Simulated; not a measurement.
**The vacancy V_O in ZnO (P6_3mc) at charge 0**

Aim: the structure, spin and electronic states of V_O in ZnO (P6_3mc) with charge 0. The model is a cell of 72 host atoms with 1 O taken out.

Method: plane-wave PAW DFT, r2SCAN; relaxation and single points of a defect supercell.

### 1. Set-up

The cell holds 71 atoms: 36 Zn and 35 O. Its edges and angles: a = 9.705 Å, b = 9.705 Å, c = 10.424 Å, α = 90.0°, β = 90.0°, γ = 120.0°. It derives from ZnO (space group P6_3mc). Nearest the centre at fractional (0.556, 0.444, 0.440): Zn30 at 1.97 Å, Zn61 at 1.97 Å, Zn37 at 1.97 Å, Zn33 at 1.98 Å, O59 at 3.21 Å, O28 at 3.21 Å, O35 at 3.21 Å, O32 at 3.21 Å.

The host's dielectric constants go in as inputs: (5.30, 5.30, 5.34) for the electrons alone, (10.07, 10.07, 10.93) with the ions, from a response run on this crystal (DFPT, PBEsol) at that run's own cell.

The cell's shortest repeat is 9.7 Å.

### 2. Relaxing the atoms, r2SCAN

Each atom starts 0.05 Å or so off its site in a random direction: a symmetric start keeps its symmetry, and would miss off-centre moves and Jahn–Teller distortions. Forces are taken at one point at (¼, ¼, ¼).

Input file q0.relax/input.yaml:

```yaml
crystal:
  lattice:
    - [9.70468648, 0.0, 0.0]
    - [-4.85234324, 8.40450503, 0.0]
    - [0.0, 0.0, 10.424417]
  atoms:
    - { symbol: Zn, position: [0.22222222, 0.11111111, 0.25020876] }
    - { symbol: Zn, position: [0.11111111, 0.22222222, 0.00020876] }
    - { symbol: O, position: [0.22222222, 0.11111111, 0.43994624] }
    - { symbol: O, position: [0.11111111, 0.22222222, 0.18994624] }
    - { symbol: Zn, position: [0.22222222, 0.11111111, 0.75020876] }
    - { symbol: Zn, position: [0.11111111, 0.22222222, 0.50020876] }
    - { symbol: O, position: [0.22222222, 0.11111111, 0.93994624] }
    - { symbol: O, position: [0.11111111, 0.22222222, 0.68994624] }
    - { symbol: Zn, position: [0.22222222, 0.44444444, 0.25020876] }
    - { symbol: Zn, position: [0.11111111, 0.55555556, 0.00020876] }
    - { symbol: O, position: [0.22222222, 0.44444444, 0.43994624] }
    - { symbol: O, position: [0.11111111, 0.55555556, 0.18994624] }
    - { symbol: Zn, position: [0.22222222, 0.44444444, 0.75020876] }
    - { symbol: Zn, position: [0.11111111, 0.55555556, 0.50020876] }
    - { symbol: O, position: [0.22222222, 0.44444444, 0.93994624] }
    - { symbol: O, position: [0.11111111, 0.55555556, 0.68994624] }
    - { symbol: Zn, position: [0.22222222, 0.77777778, 0.25020876] }
    - { symbol: Zn, position: [0.11111111, 0.88888889, 0.00020876] }
    - { symbol: O, position: [0.22222222, 0.77777778, 0.43994624] }
    - { symbol: O, position: [0.11111111, 0.88888889, 0.18994624] }
    - { symbol: Zn, position: [0.22222222, 0.77777778, 0.75020876] }
    - { symbol: Zn, position: [0.11111111, 0.88888889, 0.50020876] }
    - { symbol: O, position: [0.22222222, 0.77777778, 0.93994624] }
    - { symbol: O, position: [0.11111111, 0.88888889, 0.68994624] }
    - { symbol: Zn, position: [0.55555556, 0.11111111, 0.25020876] }
    - { symbol: Zn, position: [0.44444444, 0.22222222, 0.00020876] }
    - { symbol: O, position: [0.55555556, 0.11111111, 0.43994624] }
    - { symbol: O, position: [0.44444444, 0.22222222, 0.18994624] }
    - { symbol: Zn, position: [0.55555556, 0.11111111, 0.75020876] }
    - { symbol: Zn, position: [0.44444444, 0.22222222, 0.50020876] }
    - { symbol: O, position: [0.55555556, 0.11111111, 0.93994624] }
    - { symbol: O, position: [0.44444444, 0.22222222, 0.68994624] }
    - { symbol: Zn, position: [0.55555556, 0.44444444, 0.25020876] }
    - { symbol: Zn, position: [0.44444444, 0.55555556, 0.00020876] }
    - { symbol: O, position: [0.44444444, 0.55555556, 0.18994624] }
    - { symbol: Zn, position: [0.55555556, 0.44444444, 0.75020876] }
    - { symbol: Zn, position: [0.44444444, 0.55555556, 0.50020876] }
    - { symbol: O, position: [0.55555556, 0.44444444, 0.93994624] }
    - { symbol: O, position: [0.44444444, 0.55555556, 0.68994624] }
    - { symbol: Zn, position: [0.55555556, 0.77777778, 0.25020876] }
    - { symbol: Zn, position: [0.44444444, 0.88888889, 0.00020876] }
    - { symbol: O, position: [0.55555556, 0.77777778, 0.43994624] }
    - { symbol: O, position: [0.44444444, 0.88888889, 0.18994624] }
    - { symbol: Zn, position: [0.55555556, 0.77777778, 0.75020876] }
    - { symbol: Zn, position: [0.44444444, 0.88888889, 0.50020876] }
    - { symbol: O, position: [0.55555556, 0.77777778, 0.93994624] }
    - { symbol: O, position: [0.44444444, 0.88888889, 0.68994624] }
    - { symbol: Zn, position: [0.88888889, 0.11111111, 0.25020876] }
    - { symbol: Zn, position: [0.77777778, 0.22222222, 0.00020876] }
    - { symbol: O, position: [0.88888889, 0.11111111, 0.43994624] }
    - { symbol: O, position: [0.77777778, 0.22222222, 0.18994624] }
    - { symbol: Zn, position: [0.88888889, 0.11111111, 0.75020876] }
    - { symbol: Zn, position: [0.77777778, 0.22222222, 0.50020876] }
    - { symbol: O, position: [0.88888889, 0.11111111, 0.93994624] }
    - { symbol: O, position: [0.77777778, 0.22222222, 0.68994624] }
    - { symbol: Zn, position: [0.88888889, 0.44444444, 0.25020876] }
    - { symbol: Zn, position: [0.77777778, 0.55555556, 0.00020876] }
    - { symbol: O, position: [0.88888889, 0.44444444, 0.43994624] }
    - { symbol: O, position: [0.77777778, 0.55555556, 0.18994624] }
    - { symbol: Zn, position: [0.88888889, 0.44444444, 0.75020876] }
    - { symbol: Zn, position: [0.77777778, 0.55555556, 0.50020876] }
    - { symbol: O, position: [0.88888889, 0.44444444, 0.93994624] }
    - { symbol: O, position: [0.77777778, 0.55555556, 0.68994624] }
    - { symbol: Zn, position: [0.88888889, 0.77777778, 0.25020876] }
    - { symbol: Zn, position: [0.77777778, 0.88888889, 0.00020876] }
    - { symbol: O, position: [0.88888889, 0.77777778, 0.43994624] }
    - { symbol: O, position: [0.77777778, 0.88888889, 0.18994624] }
    - { symbol: Zn, position: [0.88888889, 0.77777778, 0.75020876] }
    - { symbol: Zn, position: [0.77777778, 0.88888889, 0.50020876] }
    - { symbol: O, position: [0.88888889, 0.77777778, 0.93994624] }
    - { symbol: O, position: [0.77777778, 0.88888889, 0.68994624] }
  host:
    repeats: [3, 3, 2]
    atoms:
      - { symbol: Zn, position: [0.66666667, 0.33333333, 0.50041752] }
      - { symbol: Zn, position: [0.33333333, 0.66666667, 0.00041752] }
      - { symbol: O, position: [0.66666667, 0.33333333, 0.87989248] }
      - { symbol: O, position: [0.33333333, 0.66666667, 0.37989248] }
basis:
  ecutwfc: 500
  xc_grid: 2
hamiltonian:
  xc: r2scan
  pseudopotentials: { kind: paw, paw: { folder: soft_1 } }
kpoints:
  mp_grid: { grid: [1, 1, 1], shift: [0.25, 0.25, 0.25] }
scf:
  occupations: { method: fixed }
  max_iter: 60
output:
  forces: true
  charged_corrections:
    epsilon: [5.3, 5.3, 5.34]
    static_epsilon: [10.07, 10.07, 10.93]
    defect_position: [0.555556, 0.444444, 0.439946]
relax:
  f_tol: 0.02
  max_steps: 80
  random_displacement: { amplitude: 0.05, seed: 7509 }
checkpoint:
  write: "../q0.relax.run"
  compress: false
  write_wavefunctions: true
  write_every: 100000
```

On the command line:

```
dft run input.yaml --threads 4 --pin off --max-ram 15073MiB --backend cpu --events-out ev --progress --plain --runs-dir out
```

Numbers of over 12 decimals in the logs are rounded to 6 here.

Log:

```text
[... repeated set-up lines and file paths are left out, and long positions are rounded to six places ...]
Engine: dft, aarch64-unknown-linux-gnu
Pseudopotentials: kind: paw
Pseudopotential: Zn, paw, valence charge 12, recommended cutoff 500 eV (meta_gga), soft_1/Zn.paw
Pseudopotential: O, paw, valence charge 6, recommended cutoff 500 eV (meta_gga), soft_1/O.paw
Functional definition: r2SCAN
  parameter k0 = 0.174
  parameter k1 = 0.065
  parameter a1 = 4.9479
  exchange = r2scan_x(k0 = k0, k1 = k1, a1 = a1)
  correlation = r2scan_c
Crystal: 71 atoms, lattice volume = 850.248 Å³
Basis set: ecut = 500 eV, 21561 PW (Γ), exchange–correlation on 144×144×160 points (8 copies of the dense FFT grid, shifted against one another)
Bands: 392, of which v1, the nominal top of the filled ones, is band 321 counted from 1 (320 counted from 0)
Symmetry: 1 space group operations
k-points: 1
Non-local potential: Zn, projectors of the file, l = 0: 2, l = 1: 2, l = 2: 3, l = 3: 1
Non-local potential: O, projectors of the file, l = 0: 2, l = 1: 2, l = 2: 1
PAW form: soft (Blöchl's): semilocal exchange-correlation on the pseudo side does not see the compensation charge
PAW frozen core: Zn, regenerated for the run's functional (the file was generated under x = pbe(κ = 0.804, μ = 0.219515), c = pbe(β = 0.066725))
PAW frozen core: O, regenerated for the run's functional (the file was generated under x = pbe(κ = 0.804, μ = 0.219515), c = pbe(β = 0.066725))
PAW one-centre angular grid: Zn, 590 points (default); XC on 160 Gauss nodes
PAW one-centre angular grid: O, 302 points (default); XC on 160 Gauss nodes
Initial density: superposition of atomic densities (chi_scale 0.1, normalization cell, long waves kept (reshape's long-wave potential 0.41 eV rms))
Initial wavefunctions: pseudopotential atomic-orbital guess
Functional: x = r2scan, c = r2scan; τ floored in thin density (d = 2e-4 eV/Å³)
SCF iter   1: F=—  HF=-139663.880627 eV  |F-HF|=—  |Δ(HF+E_count)|=         —  Δρ=1.23e-1  dr2=6.84e1  dr2_τ=1.39e0  ethr=3.10e-3  ⟨swp⟩=5.0  Hψ=1433  notcnv=0  defer=68
preconditioner: auto → Resta (q_TF=auto, 2.603 Å⁻¹)  ε∞=5.8  [insulator: Δε(μ)=2.427 eV  Ē_g=14.700 eV  n_scr=242 (ndim 8)  ℏωp=32.3 eV  f_vac=0.000  ε∞_Penn≈5.8]
SCF iter   2: F=—  HF=-139647.229603 eV  |F-HF|=—  |Δ(HF+E_count)|=    1.67e1  Δρ=2.95e-2  dr2=7.07e0  dr2_τ=3.08e-1  ethr=3.10e-3  ⟨swp⟩=3.0  Hψ=723  notcnv=0  defer=68
SCF iter   3: F=—  HF=-139646.371959 eV  |F-HF|=—  |Δ(HF+E_count)|=   8.58e-1  Δρ=2.12e-2  dr2=3.34e0  dr2_τ=6.68e-2  ethr=1.10e-3  ⟨swp⟩=2.0  Hψ=717  notcnv=0  defer=68
SCF iter   4: F=—  HF=-139646.333735 eV  |F-HF|=—  |Δ(HF+E_count)|=   3.82e-2  Δρ=8.35e-3  dr2=3.23e-1  dr2_τ=1.13e-2  ethr=5.20e-4  ⟨swp⟩=3.0  Hψ=619  notcnv=0  defer=68
SCF iter   5: F=—  HF=-139646.520547 eV  |F-HF|=—  |Δ(HF+E_count)|=   1.87e-1  Δρ=4.09e-3  dr2=1.27e-1  dr2_τ=8.90e-3  ethr=5.03e-5  ⟨swp⟩=3.0  Hψ=717  notcnv=0  defer=69
SCF iter   6: F=—  HF=-139646.484581 eV  |F-HF|=—  |Δ(HF+E_count)|=   3.60e-2  Δρ=1.49e-3  dr2=1.04e-2  dr2_τ=9.34e-5  ethr=1.98e-5  ⟨swp⟩=2.0  Hψ=647  notcnv=0  defer=69
SCF iter   7: F=—  HF=-139646.489113 eV  |F-HF|=—  |Δ(HF+E_count)|=   4.53e-3  Δρ=5.80e-4  dr2=1.89e-3  dr2_τ=8.51e-5  ethr=1.62e-6  ⟨swp⟩=2.0  Hψ=649  notcnv=0  defer=69
SCF iter   8: F=—  HF=-139646.489537 eV  |F-HF|=—  |Δ(HF+E_count)|=   4.25e-4  Δρ=3.04e-4  dr2=4.59e-4  dr2_τ=1.03e-5  ethr=2.94e-7  ⟨swp⟩=2.0  Hψ=642  notcnv=0  defer=69
SCF iter   9: F=—  HF=-139646.489351 eV  |F-HF|=—  |Δ(HF+E_count)|=   1.87e-4  Δρ=5.74e-5  dr2=2.39e-5  dr2_τ=8.89e-7  ethr=7.15e-8  ⟨swp⟩=2.0  Hψ=613  notcnv=0  defer=68
SCF iter  10: F=-139646.489355 eV  HF=-139646.489360 eV  |F-HF|=5.28e-6  |Δ(HF+E_count)|=   9.09e-6  Δρ=3.37e-5  dr2=7.06e-6  dr2_τ=8.17e-7  ethr=1.56e-9  ⟨swp⟩=4.0  Hψ=1306  notcnv=0
SCF 1 converged in 10 iterations: F = -139646.489355 eV  dr2 = 7.06e-6
  greatest PAW one-centre occupation: 0.987 electrons in one spin orbital (limit 2), on the Zn atom at site 36 (counted from 0), in its partial waves of l = 2
relax step   1: F+E_penalty+E_count = -139646.48935470 eV  Δ(F+E_penalty+E_count) = +0.000e0 eV  max|allowed force component| = 1.112e0 eV/Å  Δτ_max = 0.0000 Å  (10 SCF iters, dr2 threshold 1.00e-5 eV, accepted)
[... the SCF cycles and remarks between the steps are left out from here to the last step ...]
relax step   2: F+E_penalty+E_count = -139647.39712998 eV  Δ(F+E_penalty+E_count) = -9.078e-1 eV  max|allowed force component| = 6.918e-1 eV/Å  Δτ_max = 0.1280 Å  (6 SCF iters, dr2 threshold 7.73e-5 eV, accepted)
relax step   3: F+E_penalty+E_count = -139647.84630695 eV  Δ(F+E_penalty+E_count) = -4.492e-1 eV  max|allowed force component| = 2.407e-1 eV/Å  Δτ_max = 0.1633 Å  (7 SCF iters, dr2 threshold 2.99e-5 eV, accepted)
relax step   4: F+E_penalty+E_count = -139647.86607876 eV  Δ(F+E_penalty+E_count) = -1.977e-2 eV  max|allowed force component| = 5.029e-2 eV/Å  Δτ_max = 0.0567 Å  (6 SCF iters, dr2 threshold 7.01e-6 eV, accepted)
SCF iter   1: F=—  HF=-139647.864652 eV  |F-HF|=—  |Δ(HF+E_count)|=         —  Δρ=5.03e-4  dr2=1.16e-3  dr2_τ=5.14e-3  ethr=2.93e-6  ⟨swp⟩=5.0  Hψ=892  notcnv=0  defer=69
SCF iter   2: F=—  HF=-139647.865811 eV  |F-HF|=—  |Δ(HF+E_count)|=   1.16e-3  Δρ=2.54e-4  dr2=2.14e-4  dr2_τ=7.02e-6  ethr=1.81e-7  ⟨swp⟩=2.0  Hψ=749  notcnv=0  defer=69
SCF iter   3: F=—  HF=-139647.865816 eV  |F-HF|=—  |Δ(HF+E_count)|=   5.54e-6  Δρ=9.50e-5  dr2=3.77e-5  dr2_τ=1.36e-6  ethr=3.33e-8  ⟨swp⟩=2.0  Hψ=613  notcnv=0  defer=67
SCF iter   4: F=—  HF=-139647.866484 eV  |F-HF|=—  |Δ(HF+E_count)|=   6.68e-4  Δρ=2.81e-5  dr2=3.40e-6  dr2_τ=2.50e-7  ethr=5.87e-9  ⟨swp⟩=2.0  Hψ=613  notcnv=0  defer=65
SCF iter   5: F=—  HF=-139647.866485 eV  |F-HF|=—  |Δ(HF+E_count)|=   1.33e-6  Δρ=8.45e-6  dr2=5.74e-7  dr2_τ=2.01e-8  ethr=5.30e-10  ⟨swp⟩=2.0  Hψ=613  notcnv=0  defer=65
SCF iter   6: F=—  HF=-139647.866485 eV  |F-HF|=—  |Δ(HF+E_count)|=   1.27e-7  Δρ=4.34e-6  dr2=1.55e-7  dr2_τ=1.41e-8  ethr=1.56e-11  ⟨swp⟩=4.0  Hψ=1324  notcnv=0
SCF iter   7: F=-139647.866485 eV  HF=-139647.866485 eV  |F-HF|=1.28e-9  |Δ(HF+E_count)|=   2.25e-8  Δρ=1.27e-6  dr2=1.26e-8  dr2_τ=3.24e-10  ethr=1.56e-11  ⟨swp⟩=4.0  Hψ=1218  notcnv=0
SCF 5 converged in 7 iterations: F = -139647.866485 eV  dr2 = 1.26e-8
relax step   5: F+E_penalty+E_count = -139647.86648522 eV  Δ(F+E_penalty+E_count) = -4.065e-4 eV  max|allowed force component| = 1.061e-2 eV/Å  Δτ_max = 0.0086 Å  (7 SCF iters, accepted)
NSCF: frozen V_eff on 1 k-points
the band table was solved once a step of the walk had ended and its energy, with any forces and stress, was formed, with the checks that follow a solve (1499 applications of the Hamiltonian). They found nothing against the state; [...]
iter 1 solved again at ethr=1.96e-12 eV; its pass at ethr=3.10e-3 eV (dr2=1.26e-8 eV) is discarded
SCF iter   1: F=—  HF=-139647.866485 eV  |F-HF|=—  |Δ(HF+E_count)|=         —  Δρ=1.27e-6  dr2=1.26e-8  dr2_τ=3.25e-10  ethr=1.96e-12  ⟨swp⟩=2.0  Hψ=1407  notcnv=0
SCF iter   2: F=-139647.866485 eV  HF=-139647.866485 eV  |F-HF|=4.37e-10  |Δ(HF+E_count)|=   1.78e-9  Δρ=6.85e-7  dr2=5.20e-9  dr2_τ=8.03e-11  ethr=1.96e-12  ⟨swp⟩=3.0  Hψ=1003  notcnv=0
SCF 6 converged in 2 iterations: F = -139647.866485 eV  dr2 = 5.20e-9
NSCF: frozen V_eff on 1 k-points
the band table was solved once a step of the walk had ended and its energy, with any forces and stress, was formed, with the checks that follow a solve (1101 applications of the Hamiltonian). They found nothing against the state; [...]
SCF converged after 2 iterations
Free energy (F): -139647.866485 eV
Harris-Foulkes:  -139647.866485 eV  (|F-HF|=4.37e-10)
Internal energy: -139647.866485 eV  (E = F + TS)
E sigma→0 (E₀):  -139647.866485 eV
Fermi energy:    6.955512 eV
--- Per-component energies (eV) ---
  E_band       = 798.801932
  E_kinetic    = 11156.038452
  E_local      = -79794.444519  (includes V_loc(G=0)·N_el)
  E_nonlocal   = 31749.739040
  E_hartree    = 30078.542520
  E_xc         = -4969.817181
  E_vxc        = -5378.289409  (∫ρ·V_xc dr)
  E_paw        = -74832.963395  (= ΣΔE_a)
  E_vpaw       = -17407.955385  (= ΣTr[D̂ρ^β])
  E_aug_tail   = 0.011699  (compensation charges beyond the density's cutoff)
  E_vtau       = 316.615402  (kinetic-family band-sum trace: ∫τ·v_τ [+ j·A + Jᵃ·Aᵃ] dr)
  E_ewald      = -53027.280956
  E_core_change = -7.692147  (= ΣΔE_core)
  E_smearing   = -0.000000  (= −TS)
  E_closure    = -0.000000  (closes the sum)
  Σ components = -139647.866485   (vs F -139647.866485, Δ=0.00e0)
--- Forces (eV/Å), atoms counted from 1 ---
  atom   1  Zn    -0.00314746    -0.00247087    -0.00239622
  atom   2  Zn     0.00101103     0.00054634    -0.00021576
  [... 25 atoms left out ...]
  atom  28  O      0.00023041     0.00276594     0.00597326
  [... 1 atom left out ...]
  atom  30  Zn     0.00252647    -0.00855209     0.00115993
  [... 1 atom left out ...]
  atom  32  O     -0.00036343     0.00578494    -0.01034377
  atom  33  Zn    -0.00065446    -0.00343599    -0.00659617
  [... 1 atom left out ...]
  atom  35  O      0.00311807    -0.00142177     0.00721500
  [... 1 atom left out ...]
  atom  37  Zn    -0.00616261     0.00901802     0.00519548
  [... 1 atom left out ...]
  atom  39  O      0.00536168    -0.00345177    -0.00956093
  [... 19 atoms left out ...]
  atom  59  O     -0.00389073    -0.00225285     0.00822985
  [... 1 atom left out ...]
  atom  61  Zn     0.00454268     0.00525450     0.00312889
  [... 1 atom left out ...]
  atom  63  O     -0.00490329    -0.00275591    -0.00975493
  [... 8 atoms left out ...]
  max |Σ_I F_I| component: 1.89e-2 eV/Å
--- Band table (eV) ---
  k-point 0: bands = ["-12.1163", "-11.9989", "-11.9845", "-11.9413", [... 384 left out ...] "17.4634", "17.5377", "17.6227", "17.7033"]
--- Relaxed structure (5 steps of the walk, 5 accepted, 0 SCFs on fresh bases) ---
  F+E_penalty+E_count = -139647.86648522 eV   max|allowed force component| = 1.061e-2 eV/Å
  atoms:
    - { symbol: Zn, position: [0.222875, 0.111430, 0.251560] }
    - { symbol: Zn, position: [0.111593, 0.222797, -0.000500] }
    [... 25 atoms left out ...]
    - { symbol: O, position: [0.447620, 0.228335, 0.195261] }
    [... 1 atom left out ...]
    - { symbol: Zn, position: [0.455905, 0.245195, 0.493408] }
    [... 1 atom left out ...]
    - { symbol: O, position: [0.445861, 0.225158, 0.684392] }
    - { symbol: Zn, position: [0.555574, 0.444484, 0.275680] }
    [... 1 atom left out ...]
    - { symbol: O, position: [0.447520, 0.552668, 0.194936] }
    [... 1 atom left out ...]
    - { symbol: Zn, position: [0.455613, 0.544008, 0.493166] }
    [... 1 atom left out ...]
    - { symbol: O, position: [0.445755, 0.554124, 0.684343] }
    [... 19 atoms left out ...]
    - { symbol: O, position: [0.771759, 0.552269, 0.195382] }
    [... 1 atom left out ...]
    - { symbol: Zn, position: [0.754718, 0.543836, 0.493415] }
    [... 1 atom left out ...]
    - { symbol: O, position: [0.774908, 0.554060, 0.684447] }
    [... 8 atoms left out ...]
```

Run time: 2.6 min. Hardware: 4 threads of Arm Neoverse V2, shared host; peak memory 2.8 GiB.

Relaxation path:

```csv
step,energy less that of the first step (eV),largest force component (eV/Å)
1,0.0000,1.1123
2,-0.9078,0.6918
3,-1.3570,0.2407
4,-1.3767,0.0503
5,-1.3771,0.0106
```

The atoms that moved most (Å, from the sites as typed, ahead of the random displacement, the mean shift of all atoms taken out):

```csv
atom,dx,dy,dz,length
Zn33,0.001,0.001,0.262,0.262
Zn30,0.000,0.193,-0.075,0.207
Zn61,-0.166,-0.098,-0.075,0.207
Zn37,0.165,-0.097,-0.077,0.206
O28,0.002,0.052,0.052,0.073
O59,-0.042,-0.027,0.053,0.073
O35,0.044,-0.024,0.048,0.070
O32,0.000,0.025,-0.062,0.067
```

The largest force component ends at 0.0106 eV/Å, within the tolerance of 0.02 eV/Å. The energy fell by 1.38 eV, counted from the randomly displaced start.

The atoms nearest to the centre after the run:

```csv
atom,distance (Å)
Zn33,1.712
Zn61,1.764
Zn30,1.765
Zn37,1.766
O59,3.131
O28,3.131
O35,3.135
O32,3.145
O39,3.145
O63,3.146
O66,3.193
O58,3.194
O27,3.194
O42,3.194
O11,3.196
O3,3.196
```

(Continued in part 2 of 2.)

[Logs are printed without paths, hosts, clocks, repeated set-up lines and the standing remarks that a program may print on its own settings, such as how far it seeks lower states.]

[Hosts, paths, dates, database ids (printed as entryN), source tags and the programs' standing remarks are cut or masked in the printed files.]

[A defect's name tells the site on which it was built; relaxed atoms can leave that site.]

[For some hosts the program warned that the k-mesh of the response run may be too coarse for force constants and the static dielectric constant; such warnings are not shown here.]
